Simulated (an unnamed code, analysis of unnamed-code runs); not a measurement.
## A hop of O in TaAlO4 (C2/m), charge 0

Aim: the barrier of one jump in TaAlO4 (C2/m) at charge 0: V_O hop (2.5 Å). The model is a cell of 48 host atoms with 1 O taken out; O is the atom that moves.

Calculated with the unnamed code; plane-wave PAW DFT, LDA; nudged elastic band between two relaxed defect structures.

**1. Set-up**

The cell holds 47 atoms: 8 Ta, 8 Al and 31 O. Its edges and angles: a = 7.420 Å, b = 11.800 Å, c = 12.622 Å, α = 35.2°, β = 95.8°, γ = 78.5°. It derives from TaAlO4 (space group C2/m). Nearest the centre at fractional (0.610, 0.562, 0.640): O20 at 1.24 Å, Al16 at 1.49 Å, Ta3 at 1.63 Å, O44 at 2.37 Å, O26 at 2.38 Å, Al10 at 2.43 Å, O36 at 2.44 Å, O39 at 2.75 Å.

The cell's shortest repeat is 7.4 Å.

**2. Relaxation of the start point, charge 0**

A barrier is counted from a minimum, so both ends are relaxed first. Small random displacements break the symmetry of the ideal sites, so that the defect can distort if it gains by it.

File q0.start/input.yaml:

```yaml
crystal:
  lattice:
    - [-1.95138911, 3.74990733, 6.0985647]
    - [10.10038375, 0.0, 6.1005977]
    - [12.05177286, 3.74990733, 0.00203299]
  atoms:
    - { symbol: Ta, position: [0.06302152, 0.16895866, 0.43697848] }
    - { symbol: Ta, position: [0.06302152, 0.16895866, 0.93697848] }
    - { symbol: Ta, position: [0.56302152, 0.66895866, 0.43697848] }
    - { symbol: Ta, position: [0.56302152, 0.66895866, 0.93697848] }
    - { symbol: Ta, position: [0.43697848, 0.33104134, 0.06302152] }
    - { symbol: Ta, position: [0.43697848, 0.33104134, 0.56302152] }
    - { symbol: Ta, position: [0.93697848, 0.83104134, 0.06302152] }
    - { symbol: Ta, position: [0.93697848, 0.83104134, 0.56302152] }
    - { symbol: Al, position: [0.31007227, 0.51089678, 0.18992773] }
    - { symbol: Al, position: [0.31007227, 0.51089678, 0.68992773] }
    - { symbol: Al, position: [0.81007227, 0.01089678, 0.18992773] }
    - { symbol: Al, position: [0.81007227, 0.01089678, 0.68992773] }
    - { symbol: Al, position: [0.18992773, 0.98910322, 0.31007227] }
    - { symbol: Al, position: [0.18992773, 0.98910322, 0.81007227] }
    - { symbol: Al, position: [0.68992773, 0.48910322, 0.31007227] }
    - { symbol: Al, position: [0.68992773, 0.48910322, 0.81007227] }
    - { symbol: O, position: [0.27995597, 0.92200693, 0.22004403] }
    - { symbol: O, position: [0.27995597, 0.92200693, 0.72004403] }
    - { symbol: O, position: [0.77995597, 0.42200693, 0.22004403] }
    - { symbol: O, position: [0.77995597, 0.42200693, 0.72004403] }
    - { symbol: O, position: [0.22004403, 0.57799307, 0.27995597] }
    - { symbol: O, position: [0.22004403, 0.57799307, 0.77995597] }
    - { symbol: O, position: [0.72004403, 0.07799307, 0.27995597] }
    - { symbol: O, position: [0.72004403, 0.07799307, 0.77995597] }
    - { symbol: O, position: [0.40410017, 0.46192015, 0.09589983] }
    - { symbol: O, position: [0.40410017, 0.46192015, 0.59589983] }
    - { symbol: O, position: [0.90410017, 0.96192015, 0.09589983] }
    - { symbol: O, position: [0.90410017, 0.96192015, 0.59589983] }
    - { symbol: O, position: [0.09589983, 0.03807985, 0.40410017] }
    - { symbol: O, position: [0.09589983, 0.03807985, 0.90410017] }
    - { symbol: O, position: [0.59589983, 0.53807985, 0.40410017] }
    - { symbol: O, position: [0.59589983, 0.53807985, 0.90410017] }
    - { symbol: O, position: [0.30752488, 0.16616639, 0.19247512] }
    - { symbol: O, position: [0.30752488, 0.16616639, 0.69247512] }
    - { symbol: O, position: [0.80752488, 0.66616639, 0.19247512] }
    - { symbol: O, position: [0.80752488, 0.66616639, 0.69247512] }
    - { symbol: O, position: [0.19247512, 0.33383361, 0.30752488] }
    - { symbol: O, position: [0.19247512, 0.33383361, 0.80752488] }
    - { symbol: O, position: [0.69247512, 0.83383361, 0.30752488] }
    - { symbol: O, position: [0.69247512, 0.83383361, 0.80752488] }
    - { symbol: O, position: [0.06023121, 0.79760417, 0.43976879] }
    - { symbol: O, position: [0.06023121, 0.79760417, 0.93976879] }
    - { symbol: O, position: [0.56023121, 0.29760417, 0.43976879] }
    - { symbol: O, position: [0.56023121, 0.29760417, 0.93976879] }
    - { symbol: O, position: [0.43976879, 0.70239583, 0.06023121] }
    - { symbol: O, position: [0.93976879, 0.20239583, 0.06023121] }
    - { symbol: O, position: [0.93976879, 0.20239583, 0.56023121] }
basis:
  ecutwfc: 420
  xc_grid: 2
hamiltonian:
  xc: lda
kpoints:
  mp_grid: { grid: [1, 1, 1] }
scf:
  occupations: { method: fixed }
  max_iter: 80
output:
  forces: true
relax:
  f_tol: 0.02
  max_steps: 70
  random_displacement: { amplitude: 0.03, seed: 5820 }
```

Run with:

```bash
dft run input.yaml --threads 4 --pin off --max-ram 7536MiB --backend cpu --events-out ev --progress --plain --runs-dir out
```

Numbers of over 12 decimals in the logs are rounded to 6 here.

The program printed:

```text
[... repeated set-up lines and file paths are left out, and long positions are rounded to six places ...]
The last accepted step is kept in <dir> (removed where the run ends without a failure and the disk answers)
Engine: dft, aarch64-unknown-linux-gnu
Pseudopotentials: kind: paw
Pseudopotential: Ta, paw, valence charge 13, recommended cutoff 420 eV (normal), Ta.paw
Pseudopotential: Al, paw, valence charge 3, recommended cutoff 420 eV (normal), Al.paw
Pseudopotential: O, paw, valence charge 6, recommended cutoff 420 eV (normal), O.paw
Functional definition: SPW92
  exchange = slater_x
  correlation = pw_c
Crystal: 47 atoms, lattice volume = 551.255 Å³
Basis set: ecut = 420 eV, 10815 PW (Γ), exchange–correlation on 100×160×180 points (8 copies of the dense FFT grid, shifted against one another)
Bands: 204, of which v1, the nominal top of the filled ones, is band 157 counted from 1 (156 counted from 0)
Symmetry: 1 space group operations
k-points: 1
Non-local potential: Ta, projectors of the file, l = 0: 3, l = 1: 2, l = 2: 2, l = 3: 1
Non-local potential: Al, projectors of the file, l = 0: 2, l = 1: 2, l = 2: 1
Non-local potential: O, projectors of the file, l = 0: 2, l = 1: 2, l = 2: 1
PAW form: soft (Blöchl's): semilocal exchange-correlation on the pseudo side does not see the compensation charge
PAW frozen core: Ta, regenerated for the run's functional, and the local potential with it (the file was generated under x = pbe(κ = 0.804, μ = 0.219515), c = pbe(β = 0.066725))
PAW frozen core: Al, regenerated for the run's functional, and the local potential with it (the file was generated under x = pbe(κ = 0.804, μ = 0.219515), c = pbe(β = 0.066725))
PAW frozen core: O, regenerated for the run's functional, and the local potential with it (the file was generated under x = pbe(κ = 0.804, μ = 0.219515), c = pbe(β = 0.066725))
PAW one-centre angular grid: Ta, 590 points (default); XC on 64 Gauss nodes
PAW one-centre angular grid: Al, 110 points (default); XC on 64 Gauss nodes
PAW one-centre angular grid: O, 110 points (default); XC on 64 Gauss nodes
Initial density: superposition of atomic densities (neutral atoms: chi_scale 0, normalization atom), corrected by the library's trained network
Initial wavefunctions: pseudopotential atomic-orbital guess
Functional: x = slater, c = lda
SCF iter   1: F=—  HF=-98838.491716 eV  |F-HF|=—  |Δ(HF+E_count)|=         —  Δρ=2.03e-2  dr2=2.38e0  ethr=1.77e-3  ⟨swp⟩=6.0  Hψ=752  notcnv=0  defer=45
preconditioner: auto → Resta (q_TF=auto, 2.484 Å⁻¹)  ε∞=4.7  [insulator: Δε(μ)=2.139 eV  Ē_g=13.019 eV  n_scr=128 (ndim 8)  ℏωp=25.0 eV  f_vac=0.094  ε∞_Penn≈4.7]
SCF iter   2: F=—  HF=-98837.959804 eV  |F-HF|=—  |Δ(HF+E_count)|=   5.32e-1  Δρ=6.97e-3  dr2=2.07e-1  ethr=7.57e-4  ⟨swp⟩=2.0  Hψ=320  notcnv=0  defer=42
SCF iter   3: F=—  HF=-98837.915234 eV  |F-HF|=—  |Δ(HF+E_count)|=   4.46e-2  Δρ=2.75e-3  dr2=5.28e-2  ethr=6.60e-5  ⟨swp⟩=2.0  Hψ=267  notcnv=0  defer=43
automatic band count: iteration 3 solves 202 bands in place of 204: the levels show a gap, and the empty bands left out lie too high to hold charge; the band table lists the bands solved (type scf.n_extra_bands for more)
SCF iter   4: F=—  HF=-98837.901816 eV  |F-HF|=—  |Δ(HF+E_count)|=   1.34e-2  Δρ=1.63e-3  dr2=1.52e-2  ethr=1.68e-5  ⟨swp⟩=3.0  Hψ=250  notcnv=0  defer=43
SCF iter   5: F=—  HF=-98837.898047 eV  |F-HF|=—  |Δ(HF+E_count)|=   3.77e-3  Δρ=3.18e-4  dr2=9.49e-4  ethr=4.84e-6  ⟨swp⟩=2.0  Hψ=308  notcnv=0  defer=43
SCF iter   6: F=—  HF=-98837.897876 eV  |F-HF|=—  |Δ(HF+E_count)|=   1.71e-4  Δρ=2.17e-4  dr2=2.48e-4  ethr=3.02e-7  ⟨swp⟩=2.0  Hψ=282  notcnv=0  defer=41
SCF iter   7: F=—  HF=-98837.897834 eV  |F-HF|=—  |Δ(HF+E_count)|=   4.25e-5  Δρ=6.18e-5  dr2=2.90e-5  ethr=7.90e-8  ⟨swp⟩=2.0  Hψ=286  notcnv=0  defer=43
SCF iter   8: F=-98837.897834 eV  HF=-98837.897835 eV  |F-HF|=9.33e-7  |Δ(HF+E_count)|=   1.82e-6  Δρ=2.38e-5  dr2=3.53e-6  ethr=3.18e-9  ⟨swp⟩=4.0  Hψ=633  notcnv=0
SCF 1 converged in 8 iterations: F = -98837.897834 eV  dr2 = 3.53e-6
  greatest PAW one-centre occupation: 1.000 electrons in one spin orbital (limit 2), on the Ta atom at site 1 (counted from 0), in its partial waves of l = 0
relax step   1: F+E_penalty+E_count = -98837.89783441 eV  Δ(F+E_penalty+E_count) = +0.000e0 eV  max|allowed force component| = 2.373e0 eV/Å  Δτ_max = 0.0000 Å  (8 SCF iters, dr2 threshold 1.00e-5 eV, accepted)
[... the SCF cycles and remarks between the steps are left out from here to the last step ...]
relax step   2: F+E_penalty+E_count = -98838.29925395 eV  Δ(F+E_penalty+E_count) = -4.014e-1 eV  max|allowed force component| = 6.557e-1 eV/Å  Δτ_max = 0.0398 Å  (6 SCF iters, dr2 threshold 1.00e-4 eV, accepted)
relax step   3: F+E_penalty+E_count = -98838.43066786 eV  Δ(F+E_penalty+E_count) = -1.314e-1 eV  max|allowed force component| = 1.775e-1 eV/Å  Δτ_max = 0.0444 Å  (6 SCF iters, dr2 threshold 2.69e-5 eV, accepted)
relax step   4: F+E_penalty+E_count = -98838.43547706 eV  Δ(F+E_penalty+E_count) = -4.809e-3 eV  max|allowed force component| = 1.292e-1 eV/Å  Δτ_max = 0.0282 Å  (6 SCF iters, dr2 threshold 2.31e-6 eV, accepted)
relax step   5: F+E_penalty+E_count = -98838.43868749 eV  Δ(F+E_penalty+E_count) = -3.210e-3 eV  max|allowed force component| = 2.546e-2 eV/Å  Δτ_max = 0.0115 Å  (6 SCF iters, dr2 threshold 1.22e-6 eV, accepted)
SCF iter   1: F=—  HF=-98838.438924 eV  |F-HF|=—  |Δ(HF+E_count)|=         —  Δρ=1.74e-4  dr2=1.34e-4  ethr=6.00e-7  ⟨swp⟩=2.0  Hψ=343  notcnv=0  defer=43
automatic band count: iteration 1 solves 202 bands in place of 204: the levels show a gap, and the empty bands left out lie too high to hold charge; the band table lists the bands solved (type scf.n_extra_bands for more)
SCF iter   2: F=—  HF=-98838.438915 eV  |F-HF|=—  |Δ(HF+E_count)|=   9.34e-6  Δρ=8.99e-5  dr2=3.65e-5  ethr=4.27e-8  ⟨swp⟩=3.0  Hψ=353  notcnv=0  defer=37
SCF iter   3: F=—  HF=-98838.438883 eV  |F-HF|=—  |Δ(HF+E_count)|=   3.14e-5  Δρ=4.97e-5  dr2=1.14e-5  ethr=1.16e-8  ⟨swp⟩=2.0  Hψ=306  notcnv=0  defer=37
SCF iter   4: F=—  HF=-98838.438881 eV  |F-HF|=—  |Δ(HF+E_count)|=   2.47e-6  Δρ=9.00e-6  dr2=5.51e-7  ethr=3.62e-9  ⟨swp⟩=2.0  Hψ=267  notcnv=0  defer=37
SCF iter   5: F=—  HF=-98838.438881 eV  |F-HF|=—  |Δ(HF+E_count)|=   9.39e-8  Δρ=4.77e-6  dr2=1.25e-7  ethr=3.18e-11  ⟨swp⟩=5.0  Hψ=644  notcnv=0
SCF iter   6: F=-98838.438881 eV  HF=-98838.438881 eV  |F-HF|=8.08e-9  |Δ(HF+E_count)|=   2.19e-8  Δρ=1.81e-6  dr2=1.93e-8  ethr=3.18e-11  ⟨swp⟩=4.0  Hψ=602  notcnv=0
SCF 6 converged in 6 iterations: F = -98838.438881 eV  dr2 = 1.93e-8
relax step   6: F+E_penalty+E_count = -98838.43888088 eV  Δ(F+E_penalty+E_count) = -1.934e-4 eV  max|allowed force component| = 1.152e-2 eV/Å  Δτ_max = 0.0034 Å  (6 SCF iters, accepted)
SCF converged after 6 iterations
Free energy (F): -98838.438881 eV
Harris-Foulkes:  -98838.438881 eV  (|F-HF|=8.08e-9)
Internal energy: -98838.438881 eV  (E = F + TS)
E sigma→0 (E₀):  -98838.438881 eV
Fermi energy:    9.093939 eV
--- Per-component energies (eV) ---
  E_band       = -2147.886692
  E_kinetic    = 8571.814606
  E_local      = -21790.083209  (includes V_loc(G=0)·N_el)
  E_nonlocal   = 1797.424775
  E_hartree    = 8088.208229
  E_xc         = -4302.603404
  E_vxc        = -4764.590421  (∫ρ·V_xc dr)
  E_paw        = -73317.364803  (= ΣΔE_a)
  E_vpaw       = -2138.948394  (= ΣTr[D̂ρ^β])
  E_aug_tail   = 0.079616  (compensation charges beyond the density's cutoff)
  E_ewald      = -17891.436211
  E_core_change = 5.521521  (= ΣΔE_core)
  E_smearing   = -0.000000  (= −TS)
  E_closure    = -0.000000  (closes the sum)
  Σ components = -98838.438881   (vs F -98838.438881, Δ=0.00e0)
--- Forces (eV/Å), atoms counted from 1 ---
  atom   1  Ta     0.00451286     0.00243523     0.00387116
  atom   2  Ta    -0.00172706     0.00037135    -0.00462848
  atom   3  Ta    -0.00617945     0.00059879    -0.01152259
  [... 6 atoms left out ...]
  atom  10  Al    -0.00737324    -0.00143673    -0.00421582
  [... 5 atoms left out ...]
  atom  16  Al     0.00334803     0.00152307     0.00212091
  atom  17  O      0.00042113    -0.00031359     0.00055021
  [... 2 atoms left out ...]
  atom  20  O      0.00043795    -0.00093370     0.00134505
  [... 5 atoms left out ...]
  atom  26  O      0.00418070    -0.00013030     0.00125264
  [... 9 atoms left out ...]
  atom  36  O      0.00031181    -0.00112466    -0.00082764
  [... 2 atoms left out ...]
  atom  39  O      0.00043485     0.00022248     0.00517181
  [... 4 atoms left out ...]
  atom  44  O      0.00293265    -0.00215614    -0.00033147
  [... 1 atom left out ...]
  atom  46  O      0.00236692     0.00047816    -0.00064662
  [... 1 atom left out ...]
  max |Σ_I F_I| component: 1.91e-5 eV/Å
--- Relaxed structure (6 steps of the walk, 6 accepted, 0 SCFs on fresh bases) ---
  F+E_penalty+E_count = -98838.43888088 eV   max|allowed force component| = 1.152e-2 eV/Å
  atoms:
    - { symbol: Ta, position: [0.062509, 0.168853, 0.436067] }
    - { symbol: Ta, position: [0.063297, 0.168013, 0.935902] }
    - { symbol: Ta, position: [0.562147, 0.671134, 0.437043] }
    [... 6 atoms left out ...]
    - { symbol: Al, position: [0.309577, 0.510428, 0.689635] }
    [... 5 atoms left out ...]
    - { symbol: Al, position: [0.694443, 0.484581, 0.813738] }
    - { symbol: O, position: [0.279533, 0.925354, 0.218179] }
    [... 2 atoms left out ...]
    - { symbol: O, position: [0.781026, 0.423824, 0.719671] }
    [... 5 atoms left out ...]
    - { symbol: O, position: [0.403218, 0.463830, 0.595971] }
    [... 9 atoms left out ...]
    - { symbol: O, position: [0.810285, 0.662999, 0.694707] }
    [... 2 atoms left out ...]
    - { symbol: O, position: [0.692005, 0.836107, 0.307192] }
    [... 4 atoms left out ...]
    - { symbol: O, position: [0.559591, 0.300864, 0.936170] }
    [... 1 atom left out ...]
    - { symbol: O, position: [0.937967, 0.202221, 0.061181] }
    [... 1 atom left out ...]
```

The job ended after 12 s (4 threads of Arm Neoverse V2, shared host; peak memory 0.65 GiB).

Step by step:

| step | energy less that of the first step (eV) | largest force component (eV/Å) |
| --- | --- | --- |
| 1 | 0.0000 | 2.3731 |
| 2 | -0.4014 | 0.6557 |
| 3 | -0.5328 | 0.1775 |
| 4 | -0.5376 | 0.1292 |
| 5 | -0.5409 | 0.0255 |
| 6 | -0.5410 | 0.0115 |

The atoms that moved most (Å, from the sites as typed, ahead of the random displacement, the mean shift of all atoms taken out):

| atom | dx | dy | dz | length |
| --- | --- | --- | --- | --- |
| O31 | 0.014 | 0.000 | -0.044 | 0.046 |
| Al13 | -0.012 | -0.034 | 0.001 | 0.036 |
| Al16 | -0.012 | 0.034 | 0.001 | 0.036 |
| O22 | -0.004 | 0.000 | 0.034 | 0.034 |
| O21 | 0.017 | -0.001 | -0.018 | 0.025 |
| O33 | -0.012 | -0.022 | -0.002 | 0.025 |
| O24 | 0.017 | 0.002 | -0.018 | 0.025 |
| Ta2 | -0.025 | 0.000 | -0.003 | 0.025 |

Neighbours of O20 at the end:

| atom | distance (Å) |
| --- | --- |
| Al16 | 1.923 |
| Ta3 | 1.949 |
| Ta2 | 1.949 |
| O46 | 2.473 |
| O36 | 2.630 |
| O44 | 2.766 |
| O38 | 2.785 |
| O39 | 2.797 |
| O27 | 2.804 |
| O26 | 2.811 |

Read from the output:

```
free energy                                                                                       : -98838.4389 eV
largest move from the ideal geometry of this structure, a common shift of the far atoms taken out : 0.04479 Å
```

The relaxation gained 0.541 eV and ended with a largest force component of 0.012 eV/Å.

**3. Relaxation of the end point, charge 0**

The end point is relaxed in the same cell and settings, so that the two energies compare.

File q0.end/input.yaml:

```yaml
crystal:
  lattice:
    - [-1.95138911, 3.74990733, 6.0985647]
    - [10.10038375, 0.0, 6.1005977]
    - [12.05177286, 3.74990733, 0.00203299]
  atoms:
    - { symbol: Ta, position: [0.06302152, 0.16895866, 0.43697848] }
    - { symbol: Ta, position: [0.06302152, 0.16895866, 0.93697848] }
    - { symbol: Ta, position: [0.56302152, 0.66895866, 0.43697848] }
[... 6 atom lines left out ...]
    - { symbol: Al, position: [0.31007227, 0.51089678, 0.68992773] }
[... 2 atom lines left out ...]
    - { symbol: Al, position: [0.18992773, 0.98910322, 0.31007227] }
[... 2 atom lines left out ...]
    - { symbol: Al, position: [0.68992773, 0.48910322, 0.81007227] }
    - { symbol: O, position: [0.27995597, 0.92200693, 0.22004403] }
[... 2 atom lines left out ...]
    - { symbol: O, position: [0.439673, 0.702236, 0.560327] }
[... 5 atom lines left out ...]
    - { symbol: O, position: [0.40410017, 0.46192015, 0.59589983] }
[... 9 atom lines left out ...]
    - { symbol: O, position: [0.80752488, 0.66616639, 0.69247512] }
[... 2 atom lines left out ...]
    - { symbol: O, position: [0.69247512, 0.83383361, 0.30752488] }
[... 4 atom lines left out ...]
    - { symbol: O, position: [0.56023121, 0.29760417, 0.93976879] }
[... 1 atom line left out ...]
    - { symbol: O, position: [0.93976879, 0.20239583, 0.06023121] }
    - { symbol: O, position: [0.93976879, 0.20239583, 0.56023121] }
basis:
  ecutwfc: 420
  xc_grid: 2
hamiltonian:
  xc: lda
kpoints:
  mp_grid: { grid: [1, 1, 1] }
scf:
  occupations: { method: fixed }
  max_iter: 80
output:
  forces: true
relax:
  f_tol: 0.02
  max_steps: 70
  random_displacement: { amplitude: 0.03, seed: 5820 }
```

The program printed:

```text
[...]
Crystal: 47 atoms, lattice volume = 551.255 Å³
Basis set: ecut = 420 eV, 10815 PW (Γ), exchange–correlation on 100×160×180 points (8 copies of the dense FFT grid, shifted against one another)
Bands: 204, of which v1, the nominal top of the filled ones, is band 157 counted from 1 (156 counted from 0)
Symmetry: 1 space group operations
k-points: 1
[...]
SCF iter   1: F=—  HF=-98838.288869 eV  |F-HF|=—  |Δ(HF+E_count)|=         —  Δρ=2.01e-2  dr2=2.32e0  ethr=1.77e-3  ⟨swp⟩=5.0  Hψ=652  notcnv=0  defer=44
[...]
SCF iter   8: F=-98837.710500 eV  HF=-98837.710503 eV  |F-HF|=3.52e-6  |Δ(HF+E_count)|=   3.17e-6  Δρ=3.34e-5  dr2=7.05e-6  ethr=3.18e-9  ⟨swp⟩=5.0  Hψ=616  notcnv=0
SCF 1 converged in 8 iterations: F = -98837.710500 eV  dr2 = 7.05e-6
[...]
--- Relaxed structure (7 steps of the walk, 7 accepted, 0 SCFs on fresh bases) ---
  F+E_penalty+E_count = -98838.37479453 eV   max|allowed force component| = 1.957e-2 eV/Å
  atoms:
    - { symbol: Ta, position: [0.064061, 0.168973, 0.435184] }
    - { symbol: Ta, position: [0.045869, 0.181464, 0.926556] }
    - { symbol: Ta, position: [0.572666, 0.654683, 0.453340] }
    [... 6 atoms left out ...]
    - { symbol: Al, position: [0.307168, 0.507917, 0.691980] }
    [... 5 atoms left out ...]
    - { symbol: Al, position: [0.689851, 0.489809, 0.809338] }
    - { symbol: O, position: [0.284485, 0.923564, 0.214704] }
    [... 2 atoms left out ...]
    - { symbol: O, position: [0.446434, 0.695988, 0.563480] }
    [... 5 atoms left out ...]
    - { symbol: O, position: [0.411380, 0.453765, 0.605541] }
    [... 9 atoms left out ...]
    - { symbol: O, position: [0.807475, 0.667265, 0.691727] }
    [... 2 atoms left out ...]
    - { symbol: O, position: [0.707578, 0.813614, 0.330197] }
    [... 4 atoms left out ...]
    - { symbol: O, position: [0.556459, 0.292633, 0.942727] }
    [... 1 atom left out ...]
    - { symbol: O, position: [0.935722, 0.206698, 0.052765] }
    [... 1 atom left out ...]
[key lines of the parts left out:]
SCF converged after 3 iterations
Free energy (F): -98838.374795 eV
Fermi energy:    8.918939 eV
```

It took 14 s on 4 threads; peak memory 0.65 GiB.

The steps of the relaxation:

| step | energy less that of the first step (eV) | largest force component (eV/Å) |
| --- | --- | --- |
| 1 | 0.0000 | 1.9313 |
| 2 | -0.4994 | 0.6642 |
| 3 | -0.6373 | 0.2014 |
| 4 | -0.6608 | 0.1619 |
| 5 | -0.6635 | 0.0825 |
| 6 | -0.6643 | 0.0195 |
| 7 | -0.6643 | 0.0196 |

The atoms that moved most (Å, from the sites as typed, ahead of the random displacement, the mean shift of all atoms taken out):

| atom | dx | dy | dz | length |
| --- | --- | --- | --- | --- |
| O38 | 0.038 | -0.145 | -0.031 | 0.153 |
| O39 | 0.038 | 0.145 | -0.031 | 0.153 |
| Ta2 | 0.032 | -0.100 | -0.028 | 0.109 |
| Ta3 | 0.032 | 0.100 | -0.028 | 0.109 |
| O31 | 0.023 | 0.082 | -0.007 | 0.085 |
| O30 | 0.023 | -0.081 | -0.007 | 0.085 |
| O17 | -0.059 | 0.000 | 0.038 | 0.070 |
| O27 | 0.018 | -0.066 | -0.005 | 0.069 |

Neighbours of O20 at the end:

| atom | distance (Å) |
| --- | --- |
| Al16 | 1.893 |
| Al13 | 1.961 |
| Al10 | 1.998 |
| Ta3 | 2.058 |
| O17 | 2.520 |
| O26 | 2.522 |
| O44 | 2.578 |
| O41 | 2.580 |

Read from the output:

- free energy: -98838.3748 eV
- largest move from the ideal geometry of this structure, a common shift of the far atoms taken out: 0.1595 Å

The relaxation gained 0.664 eV and ended with a largest force component of 0.020 eV/Å. The end lies 0.064 eV above the start.

[end of part 1 of 3]

[Logs are printed without paths, hosts, clocks, repeated set-up lines and the standing remarks that a program may print on its own settings, such as how far it seeks lower states.]

[Hosts, paths, dates, database ids (printed as entryN), source tags and the programs' standing remarks are cut or masked in the printed files.]
